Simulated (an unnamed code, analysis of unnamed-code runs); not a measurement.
**OV in C (Fd-3m), charge +1**

One charge state (+1) of a complex in C (Fd-3m), run in a cell of 64 host atoms with 1 site emptied and 1 O put on a site of the host.

Program: the unnamed code. Level of theory: plane-wave PAW DFT, r2SCAN; relaxation and single points of a defect supercell at fixed charge in a uniform background. Results are calculated unless marked as measured.

### Step 1. The structure

The cell holds 63 atoms: 62 C and 1 O. Its edges and angles: a = 7.121 Å, b = 7.121 Å, c = 7.121 Å, α = 90.0°, β = 90.0°, γ = 90.0°. It derives from C (space group Fd-3m). Nearest the centre at fractional (0.500, 0.500, 0.500): C23 at 1.54 Å, C38 at 1.54 Å, C60 at 1.54 Å, O16 at 1.54 Å, C28 at 2.52 Å, C27 at 2.52 Å, C19 at 2.52 Å, C12 at 2.52 Å. The cell carries charge +1.

The host's dielectric constants go in as inputs: 5.87 for the electrons alone, 5.87 with the ions, from a response run on this crystal (DFPT, PBEsol) at that run's own cell.

The cell's shortest repeat is 7.1 Å.

The run is spin-polarised, with the moment locked to 1 μB.

### Step 2. Geometry, r2SCAN

Random displacements of about 0.05 Å break the site symmetry at the start, so that the relaxation can reach a distorted minimum if there is one. Forces are taken at the zone centre alone. The cell holds 1 electron fewer than the neutral one, with a uniform background that keeps it neutral on the whole. The electron count is odd, so at least one spin is unpaired; this run locks the moment at 1 μB.

qp1_M1.relax_smeared/input.yaml

```yaml
crystal:
  lattice:
    - [7.1205178, 0.0, 0.0]
    - [0.0, 7.1205178, 0.0]
    - [0.0, 0.0, 7.1205178]
  atoms:
    - { symbol: C, position: [0.0, 0.0, 0.0] }
    - { symbol: C, position: [0.0, 0.25, 0.25] }
    - { symbol: C, position: [0.25, 0.0, 0.25] }
    - { symbol: C, position: [0.25, 0.25, 0.0] }
    - { symbol: C, position: [0.125, 0.125, 0.125] }
    - { symbol: C, position: [0.125, 0.375, 0.375] }
    - { symbol: C, position: [0.375, 0.125, 0.375] }
    - { symbol: C, position: [0.375, 0.375, 0.125] }
    - { symbol: C, position: [0.0, 0.0, 0.5] }
    - { symbol: C, position: [0.0, 0.25, 0.75] }
    - { symbol: C, position: [0.25, 0.0, 0.75] }
    - { symbol: C, position: [0.25, 0.25, 0.5] }
    - { symbol: C, position: [0.125, 0.125, 0.625] }
    - { symbol: C, position: [0.125, 0.375, 0.875] }
    - { symbol: C, position: [0.375, 0.125, 0.875] }
    - { symbol: O, position: [0.375, 0.375, 0.625] }
    - { symbol: C, position: [0.0, 0.5, 0.0] }
    - { symbol: C, position: [0.0, 0.75, 0.25] }
    - { symbol: C, position: [0.25, 0.5, 0.25] }
    - { symbol: C, position: [0.25, 0.75, 0.0] }
    - { symbol: C, position: [0.125, 0.625, 0.125] }
    - { symbol: C, position: [0.125, 0.875, 0.375] }
    - { symbol: C, position: [0.375, 0.625, 0.375] }
    - { symbol: C, position: [0.375, 0.875, 0.125] }
    - { symbol: C, position: [0.0, 0.5, 0.5] }
    - { symbol: C, position: [0.0, 0.75, 0.75] }
    - { symbol: C, position: [0.25, 0.5, 0.75] }
    - { symbol: C, position: [0.25, 0.75, 0.5] }
    - { symbol: C, position: [0.125, 0.625, 0.625] }
    - { symbol: C, position: [0.125, 0.875, 0.875] }
    - { symbol: C, position: [0.375, 0.625, 0.875] }
    - { symbol: C, position: [0.375, 0.875, 0.625] }
    - { symbol: C, position: [0.5, 0.0, 0.0] }
    - { symbol: C, position: [0.5, 0.25, 0.25] }
    - { symbol: C, position: [0.75, 0.0, 0.25] }
    - { symbol: C, position: [0.75, 0.25, 0.0] }
    - { symbol: C, position: [0.625, 0.125, 0.125] }
    - { symbol: C, position: [0.625, 0.375, 0.375] }
    - { symbol: C, position: [0.875, 0.125, 0.375] }
    - { symbol: C, position: [0.875, 0.375, 0.125] }
    - { symbol: C, position: [0.5, 0.0, 0.5] }
    - { symbol: C, position: [0.5, 0.25, 0.75] }
    - { symbol: C, position: [0.75, 0.0, 0.75] }
    - { symbol: C, position: [0.75, 0.25, 0.5] }
    - { symbol: C, position: [0.625, 0.125, 0.625] }
    - { symbol: C, position: [0.625, 0.375, 0.875] }
    - { symbol: C, position: [0.875, 0.125, 0.875] }
    - { symbol: C, position: [0.875, 0.375, 0.625] }
    - { symbol: C, position: [0.5, 0.5, 0.0] }
    - { symbol: C, position: [0.5, 0.75, 0.25] }
    - { symbol: C, position: [0.75, 0.5, 0.25] }
    - { symbol: C, position: [0.75, 0.75, 0.0] }
    - { symbol: C, position: [0.625, 0.625, 0.125] }
    - { symbol: C, position: [0.625, 0.875, 0.375] }
    - { symbol: C, position: [0.875, 0.625, 0.375] }
    - { symbol: C, position: [0.875, 0.875, 0.125] }
    - { symbol: C, position: [0.5, 0.75, 0.75] }
    - { symbol: C, position: [0.75, 0.5, 0.75] }
    - { symbol: C, position: [0.75, 0.75, 0.5] }
    - { symbol: C, position: [0.625, 0.625, 0.625] }
    - { symbol: C, position: [0.625, 0.875, 0.875] }
    - { symbol: C, position: [0.875, 0.625, 0.875] }
    - { symbol: C, position: [0.875, 0.875, 0.625] }
  host:
    repeats: [2, 2, 2]
    atoms:
      - { symbol: C, position: [0.0, 0.0, 0.0] }
      - { symbol: C, position: [0.0, 0.5, 0.5] }
      # ... 6 more atoms of the perfect host
total_charge: 1
basis:
  ecutwfc: 500
  xc_grid: 2
hamiltonian:
  xc: r2scan
kpoints:
  mp_grid: { grid: [1, 1, 1] }
magnetization:
  spin_polarized: true
  initial_magnetization: 1
  spin_locking: { lock_magnetization: hard }
scf:
  occupations: { method: fermi_dirac, width: 0.01 }
  max_iter: 100
output:
  forces: true
  charged_corrections:
    epsilon: 5.87
    static_epsilon: 5.87
    defect_position: [0.5, 0.5, 0.5]
relax:
  f_tol: 0.01
  max_steps: 80
  random_displacement: { amplitude: 0.05, seed: 1699 }
checkpoint:
  write: "../qp1_M1.relax_smeared.run"
  compress: false
  write_wavefunctions: true
  write_every: 100000
```

Launch:

```console
$ dft run input.yaml --threads 4 --pin off --max-ram 8478MiB --backend cpu --events-out ev --progress --plain --runs-dir out
```

Numbers of over 12 decimals in the logs are rounded to 6 here.

The log of the run:

```text
[... repeated set-up lines and file paths are left out, and long positions are rounded to six places ...]
Warning: This run holds its total moment fixed (magnetization.spin_locking.lock_magnetization: hard) and mixes its density by anderson or broyden (scf.mixing.algorithm, typed or taken by auto). [...]
Engine: dft, aarch64-unknown-linux-gnu
Pseudopotentials: kind: paw
Pseudopotential: C, paw, valence charge 4, recommended cutoff 500 eV (meta_gga), C.paw
Pseudopotential: O, paw, valence charge 6, recommended cutoff 500 eV (meta_gga), O.paw
Functional definition: r2SCAN
  parameter k0 = 0.174
  parameter k1 = 0.065
  parameter a1 = 4.9479
  exchange = r2scan_x(k0 = k0, k1 = k1, a1 = a1)
  correlation = r2scan_c
Crystal: 63 atoms, lattice volume = 361.023 Å³
Basis set: ecut = 500 eV, 9093 PW (Γ), exchange–correlation on 108×108×108 points (8 copies of the dense FFT grid, shifted against one another)
Bands: 190, of which v1, the nominal top of the filled ones, is band 127 counted from 1 (126 counted from 0)
Symmetry: 1 space group operations
k-points: 1
Non-local potential: C, projectors of the file, l = 0: 2, l = 1: 2, l = 2: 1
Non-local potential: O, projectors of the file, l = 0: 2, l = 1: 2, l = 2: 1
PAW form: soft (Blöchl's): semilocal exchange-correlation on the pseudo side does not see the compensation charge
PAW frozen core: C, regenerated for the run's functional (the file was generated under x = pbe(κ = 0.804, μ = 0.219515), c = pbe(β = 0.066725))
PAW frozen core: O, regenerated for the run's functional (the file was generated under x = pbe(κ = 0.804, μ = 0.219515), c = pbe(β = 0.066725))
PAW one-centre angular grid: C, 302 points (default); XC on 239 of its mesh's 2573 points in the sphere
PAW one-centre angular grid: O, 302 points (default); XC on 160 Gauss nodes
Initial density: superposition of atomic densities (chi_scale 0.1, normalization cell, long waves kept (reshape's long-wave potential 0.46 eV rms))
Starting moments: Σ|m| = 1 μB on 63 of 63 sites
Initial wavefunctions: pseudopotential atomic-orbital guess
Functional: x = r2scan, c = r2scan; τ floored in thin density (d = 2e-4 eV/Å³)
SCF iter   1: F=—  HF=-16172.804354 eV  |F-HF|=—  |Δ(HF+E_count)|=         —  Δρ=7.47e-2 (↑7.46e-2 ↓7.47e-2)  dr2=7.38e1  dr2_τ=3.89e0  dr2_m=2.23e-1  M=1.000 μB ∫|m|=1.003 μB  β_m=1.20  ethr=3.10e-3  ⟨swp⟩=6.0  Hψ=1608  notcnv=0  defer=52
preconditioner: auto → Resta (q_TF=auto, 2.571 Å⁻¹)  ε∞=4.0  [insulator: Δε(μ)=0.090 eV  Ē_g=18.039 eV  σ=0.010 eV  W_gap=0.98  n_scr=92 (ndim 8)  ℏωp=31.1 eV  f_vac=0.000  D(μ)=2.14/eV (n_scr^D=6)  ε∞_Penn≈4.0]
spin=Collinear: Resta preconditioning applied to the charge; magnetization (m = ρ↑ − ρ↓) channel mixes plain (no charge-response kernel on spin).
SCF iter   2: F=—  HF=-16165.818941 eV  |F-HF|=—  |Δ(HF+E_count)|=    6.99e0  Δρ=5.26e-2 (↑5.26e-2 ↓5.25e-2)  dr2=3.37e1  dr2_τ=1.75e-1  dr2_m=4.61e-2  M=1.000 μB ∫|m|=1.415 μB  β_m=1.20  ethr=3.10e-3  ⟨swp⟩=3.0  Hψ=720  notcnv=0  defer=110  κ⁻¹=1.0e0(r=1)
SCF iter   3: F=—  HF=-16161.470732 eV  |F-HF|=—  |Δ(HF+E_count)|=    4.35e0  Δρ=2.63e-2 (↑2.62e-2 ↓2.63e-2)  dr2=7.51e0  dr2_τ=5.53e-2  dr2_m=7.84e-3  M=1.000 μB ∫|m|=1.985 μB  β_m=1.20  ethr=3.10e-3  ⟨swp⟩=4.0  Hψ=670  notcnv=0  defer=116  κ⁻¹=1.5e-1(r=2)
SCF iter   4: F=—  HF=-16160.538205 eV  |F-HF|=—  |Δ(HF+E_count)|=   9.33e-1  Δρ=9.27e-3 (↑9.27e-3 ↓9.14e-3)  dr2=8.82e-1  dr2_τ=1.01e-2  dr2_m=6.88e-3  M=1.000 μB ∫|m|=2.219 μB  β_m=1.20  ethr=2.97e-3  ⟨swp⟩=4.0  Hψ=702  notcnv=0  defer=119  κ⁻¹=1.7e-2(r=3)
SCF iter   5: F=—  HF=-16160.542045 eV  |F-HF|=—  |Δ(HF+E_count)|=   3.84e-3  Δρ=3.50e-3 (↑3.49e-3 ↓3.50e-3)  dr2=1.10e-1  dr2_τ=1.77e-3  dr2_m=1.03e-3  M=1.000 μB ∫|m|=2.104 μB  β_m=1.20  ethr=3.49e-4  ⟨swp⟩=4.0  Hψ=531  notcnv=0  defer=119  κ⁻¹=2.5e-3(r=4)
SCF iter   6: F=—  HF=-16160.577903 eV  |F-HF|=—  |Δ(HF+E_count)|=   3.59e-2  Δρ=1.76e-3 (↑1.76e-3 ↓1.75e-3)  dr2=1.72e-2  dr2_τ=4.87e-4  dr2_m=4.47e-4  M=1.000 μB ∫|m|=2.047 μB  β_m=1.20  ethr=4.36e-5  ⟨swp⟩=3.0  Hψ=484  notcnv=0  defer=119  κ⁻¹=3.3e-4(r=5)
SCF iter   7: F=—  HF=-16160.592873 eV  |F-HF|=—  |Δ(HF+E_count)|=   1.50e-2  Δρ=8.30e-4 (↑8.30e-4 ↓8.16e-4)  dr2=3.88e-3  dr2_τ=1.03e-4  dr2_m=5.52e-5  M=1.000 μB ∫|m|=2.005 μB  β_m=1.20  ethr=6.81e-6  ⟨swp⟩=3.0  Hψ=619  notcnv=0  defer=119  κ⁻¹=7.4e-5(r=6)
SCF iter   8: F=—  HF=-16160.595897 eV  |F-HF|=—  |Δ(HF+E_count)|=   3.02e-3  Δρ=3.48e-4 (↑3.45e-4 ↓3.48e-4)  dr2=8.57e-4  dr2_τ=1.66e-5  dr2_m=7.08e-6  M=1.000 μB ∫|m|=1.980 μB  β_m=1.20  ethr=1.53e-6  ⟨swp⟩=2.5  Hψ=482  notcnv=0  defer=119  κ⁻¹=1.7e-5(r=7)
SCF iter   9: F=—  HF=-16160.596307 eV  |F-HF|=—  |Δ(HF+E_count)|=   4.10e-4  Δρ=1.12e-4 (↑1.12e-4 ↓1.02e-4)  dr2=1.01e-4  dr2_τ=1.49e-6  dr2_m=4.07e-6  M=1.000 μB ∫|m|=1.971 μB  β_m=1.20  ethr=3.39e-7  ⟨swp⟩=4.0  Hψ=623  notcnv=0  defer=116  κ⁻¹=2.6e-6(r=8)
SCF iter  10: F=—  HF=-16160.596367 eV  |F-HF|=—  |Δ(HF+E_count)|=   6.03e-5  Δρ=4.57e-5 (↑4.57e-5 ↓4.05e-5)  dr2=1.57e-5  dr2_τ=2.01e-7  dr2_m=4.71e-7  M=1.000 μB ∫|m|=1.971 μB  β_m=1.20  ethr=3.98e-8  ⟨swp⟩=2.0  Hψ=567  notcnv=0  defer=116  κ⁻¹=9.7e-7(r=8)
SCF iter  11: F=—  HF=-16160.596384 eV  |F-HF|=—  |Δ(HF+E_count)|=   1.64e-5  Δρ=2.57e-5 (↑2.57e-5 ↓2.21e-5)  dr2=4.31e-6  dr2_τ=5.91e-8  dr2_m=1.13e-7  M=1.000 μB ∫|m|=1.972 μB  β_m=1.20  ethr=6.20e-9  ⟨swp⟩=2.0  Hψ=481  notcnv=0  defer=116  κ⁻¹=3.7e-7(r=8)
SCF iter  12: F=-16160.596390 eV  HF=-16160.596390 eV  |F-HF|=4.88e-7  |Δ(HF+E_count)|=   5.87e-6  Δρ=1.03e-5 (↑9.02e-6 ↓1.03e-5)  dr2=7.41e-7  dr2_τ=9.42e-9  dr2_m=1.27e-8  M=1.000 μB ∫|m|=1.973 μB  ethr=9.88e-10  ⟨swp⟩=4.0  Hψ=1038  notcnv=0
SCF 1 converged in 12 iterations: F = -16160.596390 eV  dr2 = 7.41e-7
  greatest PAW one-centre occupation: 0.869 electrons in one spin orbital (limit 2), on the O atom at site 15 (counted from 0), in its partial waves of l = 0
relax step   1: F+E_penalty+E_count = -16160.59639028 eV  Δ(F+E_penalty+E_count) = +0.000e0 eV  max|allowed force component| = 4.313e0 eV/Å  Δτ_max = 0.0000 Å  (12 SCF iters, dr2 threshold 2.50e-6 eV, accepted)
[... the SCF cycles and remarks between the steps are left out from here to the last step ...]
relax step   2: F+E_penalty+E_count = -16164.66659978 eV  Δ(F+E_penalty+E_count) = -4.070e0 eV  max|allowed force component| = 1.904e0 eV/Å  Δτ_max = 0.1268 Å  (8 SCF iters, dr2 threshold 1.00e-4 eV, accepted)
relax step   3: F+E_penalty+E_count = -16165.48814971 eV  Δ(F+E_penalty+E_count) = -8.215e-1 eV  max|allowed force component| = 4.321e-1 eV/Å  Δτ_max = 0.0561 Å  (7 SCF iters, dr2 threshold 1.00e-4 eV, accepted)
relax step   4: F+E_penalty+E_count = -16165.51087780 eV  Δ(F+E_penalty+E_count) = -2.273e-2 eV  max|allowed force component| = 1.460e-1 eV/Å  Δτ_max = 0.0261 Å  (6 SCF iters, dr2 threshold 1.17e-5 eV, accepted)
relax step   5: F+E_penalty+E_count = -16165.51473018 eV  Δ(F+E_penalty+E_count) = -3.852e-3 eV  max|allowed force component| = 2.120e-2 eV/Å  Δτ_max = 0.0058 Å  (6 SCF iters, dr2 threshold 1.33e-6 eV, accepted)
relax step   6: F+E_penalty+E_count = -16165.51480992 eV  Δ(F+E_penalty+E_count) = -7.974e-5 eV  max|allowed force component| = 5.831e-3 eV/Å  Δτ_max = 0.0006 Å  (5 SCF iters, accepted)
SCF iter   1: F=—  HF=-16165.514815 eV  |F-HF|=—  |Δ(HF+E_count)|=         —  Δρ=1.31e-5 (↑1.31e-5 ↓1.25e-5)  dr2=1.31e-6  dr2_τ=5.66e-7  dr2_m=5.27e-8  M=1.000 μB ∫|m|=2.216 μB  β_m=1.20  ethr=4.62e-9  ⟨swp⟩=4.5  Hψ=1136  notcnv=0  defer=118
SCF iter   2: F=—  HF=-16165.514815 eV  |F-HF|=—  |Δ(HF+E_count)|=   4.78e-7  Δρ=8.77e-6 (↑8.69e-6 ↓8.77e-6)  dr2=5.91e-7  dr2_τ=3.81e-9  dr2_m=4.68e-9  M=1.000 μB ∫|m|=2.216 μB  β_m=1.20  ethr=5.17e-10  ⟨swp⟩=2.0  Hψ=606  notcnv=0  defer=118  κ⁻¹=1.0e0(r=1)
SCF iter   3: F=—  HF=-16165.514815 eV  |F-HF|=—  |Δ(HF+E_count)|=   5.05e-8  Δρ=4.60e-6 (↑4.60e-6 ↓4.54e-6)  dr2=1.40e-7  dr2_τ=9.21e-10  dr2_m=4.68e-10  M=1.000 μB ∫|m|=2.216 μB  β_m=1.20  ethr=2.34e-10  ⟨swp⟩=2.0  Hψ=429  notcnv=0  defer=118  κ⁻¹=1.7e-1(r=2)
SCF iter   4: F=-16165.514815 eV  HF=-16165.514815 eV  |F-HF|=1.96e-9  |Δ(HF+E_count)|=  7.42e-10  Δρ=1.47e-6 (↑1.37e-6 ↓1.47e-6)  dr2=1.36e-8  dr2_τ=1.28e-10  dr2_m=4.21e-10  M=1.000 μB ∫|m|=2.216 μB  ethr=3.95e-11  ⟨swp⟩=4.0  Hψ=903  notcnv=0
SCF 7 converged in 4 iterations: F = -16165.514815 eV  dr2 = 1.36e-8
relax step   7: F+E_penalty+E_count = -16165.51481516 eV  Δ(F+E_penalty+E_count) = -5.244e-6 eV  max|allowed force component| = 2.427e-3 eV/Å  Δτ_max = 0.0002 Å  (4 SCF iters, accepted)
NSCF: frozen V_eff on 1 k-points
the band table was solved once a step of the walk had ended and its energy, with any forces and stress, was formed, with the checks that follow a solve (2080 applications of the Hamiltonian). They found nothing against the state; [...]
iter 1 solved again at ethr=5.39e-12 eV; its pass at ethr=3.10e-3 eV (dr2=1.36e-8 eV) is discarded
SCF iter   1: F=—  HF=-16165.514815 eV  |F-HF|=—  |Δ(HF+E_count)|=         —  Δρ=1.47e-6 (↑1.37e-6 ↓1.47e-6)  dr2=1.36e-8  dr2_τ=1.28e-10  dr2_m=4.21e-10  M=1.000 μB ∫|m|=2.216 μB  β_m=1.20  ethr=5.39e-12  ⟨swp⟩=1.0  Hψ=1058  notcnv=0
SCF iter   2: F=-16165.514815 eV  HF=-16165.514815 eV  |F-HF|=1.16e-9  |Δ(HF+E_count)|=   3.21e-9  Δρ=1.02e-6 (↑9.91e-7 ↓1.02e-6)  dr2=6.79e-9  dr2_τ=4.85e-11  dr2_m=7.67e-11  M=1.000 μB ∫|m|=2.216 μB  ethr=5.38e-12  ⟨swp⟩=3.0  Hψ=650  notcnv=0
SCF 8 converged in 2 iterations: F = -16165.514815 eV  dr2 = 6.79e-9
NSCF: frozen V_eff on 1 k-points
the band table was solved once a step of the walk had ended and its energy, with any forces and stress, was formed, with the checks that follow a solve (1381 applications of the Hamiltonian). They found nothing against the state; [...]
SCF converged after 2 iterations
Stability not checked: this state was not tested for a lower state beside it, because the mixer in use, unlike msr1, does not test its closes by its own steps (another_mixer; see scf.mixing.algorithm and scf.lower_state_search)
Magnetization: 1.0000 μB (127.0000 up, 126.0000 down)
Absolute magnetization: 2.2176 μB (∫|ρ↑−ρ↓|, with the PAW one-centre terms)
Spin contamination: 0.2572 ħ² per cell (⟨S²⟩ above its minimum at these occupations)
Per-site moments (μB) at R_I (Å): [(0.000333586, 0.635117), (-0.00179357, 0.634478), (0.00114445, 0.633831), [... 60 left out ...]
Free energy (F): -16165.514815 eV
Harris-Foulkes:  -16165.514815 eV  (|F-HF|=1.16e-9)
Internal energy: -16165.514815 eV  (E = F + TS)
E sigma→0 (E₀):  -16165.514815 eV
Fermi energy:    14.793467 (↑ 14.793481, ↓ 14.287397) eV
--- Per-component energies (eV) ---
  E_band       = 886.676580
  E_kinetic    = 5878.767695
  E_local      = -4262.509919  (includes V_loc(G=0)·N_el)
  E_nonlocal   = 1674.353530
  E_hartree    = 1005.125129
  E_xc         = -3030.225529
  E_vxc        = -4190.308525  (∫ρ·V_xc dr)
  E_paw        = -6405.793976  (= ΣΔE_a)
  E_vpaw       = -446.250054  (= ΣTr[D̂ρ^β])
  E_aug_tail   = 0.001286  (compensation charges beyond the density's cutoff)
  E_vtau       = 222.372218  (kinetic-family band-sum trace: ∫τ·v_τ [+ j·A + Jᵃ·Aᵃ] dr)
  E_ewald      = -11023.665119
  E_core_change = -1.567913  (= ΣΔE_core)
  E_smearing   = -0.000000  (= −TS)
  E_closure    = 0.000000  (closes the sum)
  E_deformation_potential = 21.280516  (in the stress; not in F)
  Σ components = -16165.514815   (vs F -16165.514815, Δ=0.00e0)
--- Forces (eV/Å), atoms counted from 1 ---
  atom   1  C     -0.00020099    -0.00015547    -0.00010563
  atom   2  C      0.00026269     0.00012098    -0.00031449
  [... 9 atoms left out ...]
  atom  12  C      0.00187935     0.00183327     0.00225376
  [... 3 atoms left out ...]
  atom  16  O     -0.00256205    -0.00093112    -0.00244981
  [... 2 atoms left out ...]
  atom  19  C      0.00128999    -0.00130365     0.00140413
  [... 3 atoms left out ...]
  atom  23  C     -0.00086302     0.00066777     0.00014855
  [... 3 atoms left out ...]
  atom  27  C     -0.00040581     0.00042990    -0.00020685
  atom  28  C      0.00018424    -0.00027396    -0.00023949
  [... 9 atoms left out ...]
  atom  38  C      0.00008572    -0.00014307     0.00052382
  [... 3 atoms left out ...]
  atom  42  C      0.00198955    -0.00113626     0.00092732
  [... 7 atoms left out ...]
  atom  50  C      0.00035673    -0.00022383    -0.00018372
  [... 9 atoms left out ...]
  atom  60  C     -0.00073773    -0.00003267    -0.00029218
  [... 3 atoms left out ...]
  max |Σ_I F_I| component: 7.92e-3 eV/Å
--- Charged-cell corrections in eV (Makov–Payne, q = +1.000 e, ε = 5.870) ---
  F (periodic)     = -16165.514815  (uncorrected; the corrections below are reported, never added to it)
  E_corr1          = +0.488739  (monopole, q²α_M/2εL)
  F Makov-Payne    = -16165.026076  (F + E_corr1; no measured alignment; for a localised charge, not one spread in a band: unchecked)
  no potential alignment in this run, which stands beside a crystal: run the host's input off dft write-host-input, and read the two finished runs by dft place-levels (neither reads a slab, a wire or a sheet, whose cell leaves a vacuum)
--- Band table (eV) ---
  k-point 0 ↑: bands = ["-12.1778", "-9.3010", "-7.3731", "-7.3630", [... 182 left out ...] "24.3706", "24.3995", "24.4064", "24.5507"]
  k-point 0 ↓: bands = ["-12.1631", "-9.2844", "-7.3678", "-7.3456", [... 182 left out ...] "24.3874", "24.4198", "24.4210", "24.5747"]
--- Relaxed structure (7 steps of the walk, 7 accepted, 0 SCFs on fresh bases) ---
  F+E_penalty+E_count = -16165.51481516 eV   max|allowed force component| = 2.427e-3 eV/Å
  atoms:
    - { symbol: C, position: [-0.000314, -0.000784, 8.789774504140754e-5] }
    - { symbol: C, position: [0.000327, 0.249180, 0.250257] }
    [... 9 atoms left out ...]
    - { symbol: C, position: [0.244748, 0.243635, 0.499206] }
    [... 3 atoms left out ...]
    - { symbol: O, position: [0.364895, 0.363513, 0.635817] }
    [... 2 atoms left out ...]
    - { symbol: C, position: [0.254312, 0.498547, 0.253203] }
    [... 3 atoms left out ...]
    - { symbol: C, position: [0.369698, 0.633916, 0.365378] }
    [... 3 atoms left out ...]
    - { symbol: C, position: [0.244763, 0.500081, 0.755663] }
    - { symbol: C, position: [0.254321, 0.746090, 0.500762] }
    [... 9 atoms left out ...]
    - { symbol: C, position: [0.634399, 0.365316, 0.361381] }
    [... 3 atoms left out ...]
    - { symbol: C, position: [0.500421, 0.243655, 0.755656] }
    [... 7 atoms left out ...]
    - { symbol: C, position: [0.500586, 0.748446, 0.250858] }
    [... 9 atoms left out ...]
    - { symbol: C, position: [0.634416, 0.637931, 0.634003] }
    [... 3 atoms left out ...]
```

It took 57 s on 4 threads of Arm Neoverse V2, shared host; peak memory 0.93 GiB.

Step by step:

```csv
step,energy less that of the first step (eV),largest force component (eV/Å)
1,0.0000,4.3127
2,-4.0702,1.9040
3,-4.8918,0.4321
4,-4.9145,0.1460
5,-4.9183,0.0212
6,-4.9184,0.0058
7,-4.9184,0.0024
```

The atoms that moved most (Å, from the sites as typed, ahead of the random displacement, the mean shift of all atoms taken out):

```
atom      dx      dy      dz  length
 C60   0.068   0.098   0.063   0.135
 C38   0.068  -0.063  -0.098   0.135
 O16  -0.071  -0.076   0.076   0.129
 C23  -0.036   0.069  -0.069   0.105
 C42   0.004  -0.039   0.039   0.056
 C12  -0.036  -0.039  -0.007   0.054
 C27  -0.036   0.006   0.039   0.054
 C28   0.032  -0.022   0.005   0.039
```

The largest force component ends at 0.0024 eV/Å, within the tolerance of 0.01 eV/Å. The energy fell by 4.92 eV, counted from the randomly displaced start.

The atoms nearest to the centre after the run:

| atom | distance (Å) |
| --- | --- |
| C23 | 1.640 |
| C60 | 1.671 |
| O16 | 1.675 |
| C38 | 1.676 |
| C28 | 2.476 |
| C19 | 2.480 |
| C58 | 2.486 |
| C44 | 2.489 |
| C50 | 2.505 |
| C57 | 2.509 |
| C59 | 2.511 |
| C51 | 2.514 |
| C34 | 2.516 |

(Part 1 of 2 ends here.)

[Logs are printed without paths, hosts, clocks, repeated set-up lines and the standing remarks that a program may print on its own settings, such as how far it seeks lower states.]

[Hosts, paths, dates, database ids (printed as entryN), source tags and the programs' standing remarks are cut or masked in the printed files.]

[A defect's name tells the site on which it was built; relaxed atoms can leave that site.]

[For some hosts the program warned that the k-mesh of the response run may be too coarse for force constants and the static dielectric constant; such warnings are not shown here.]
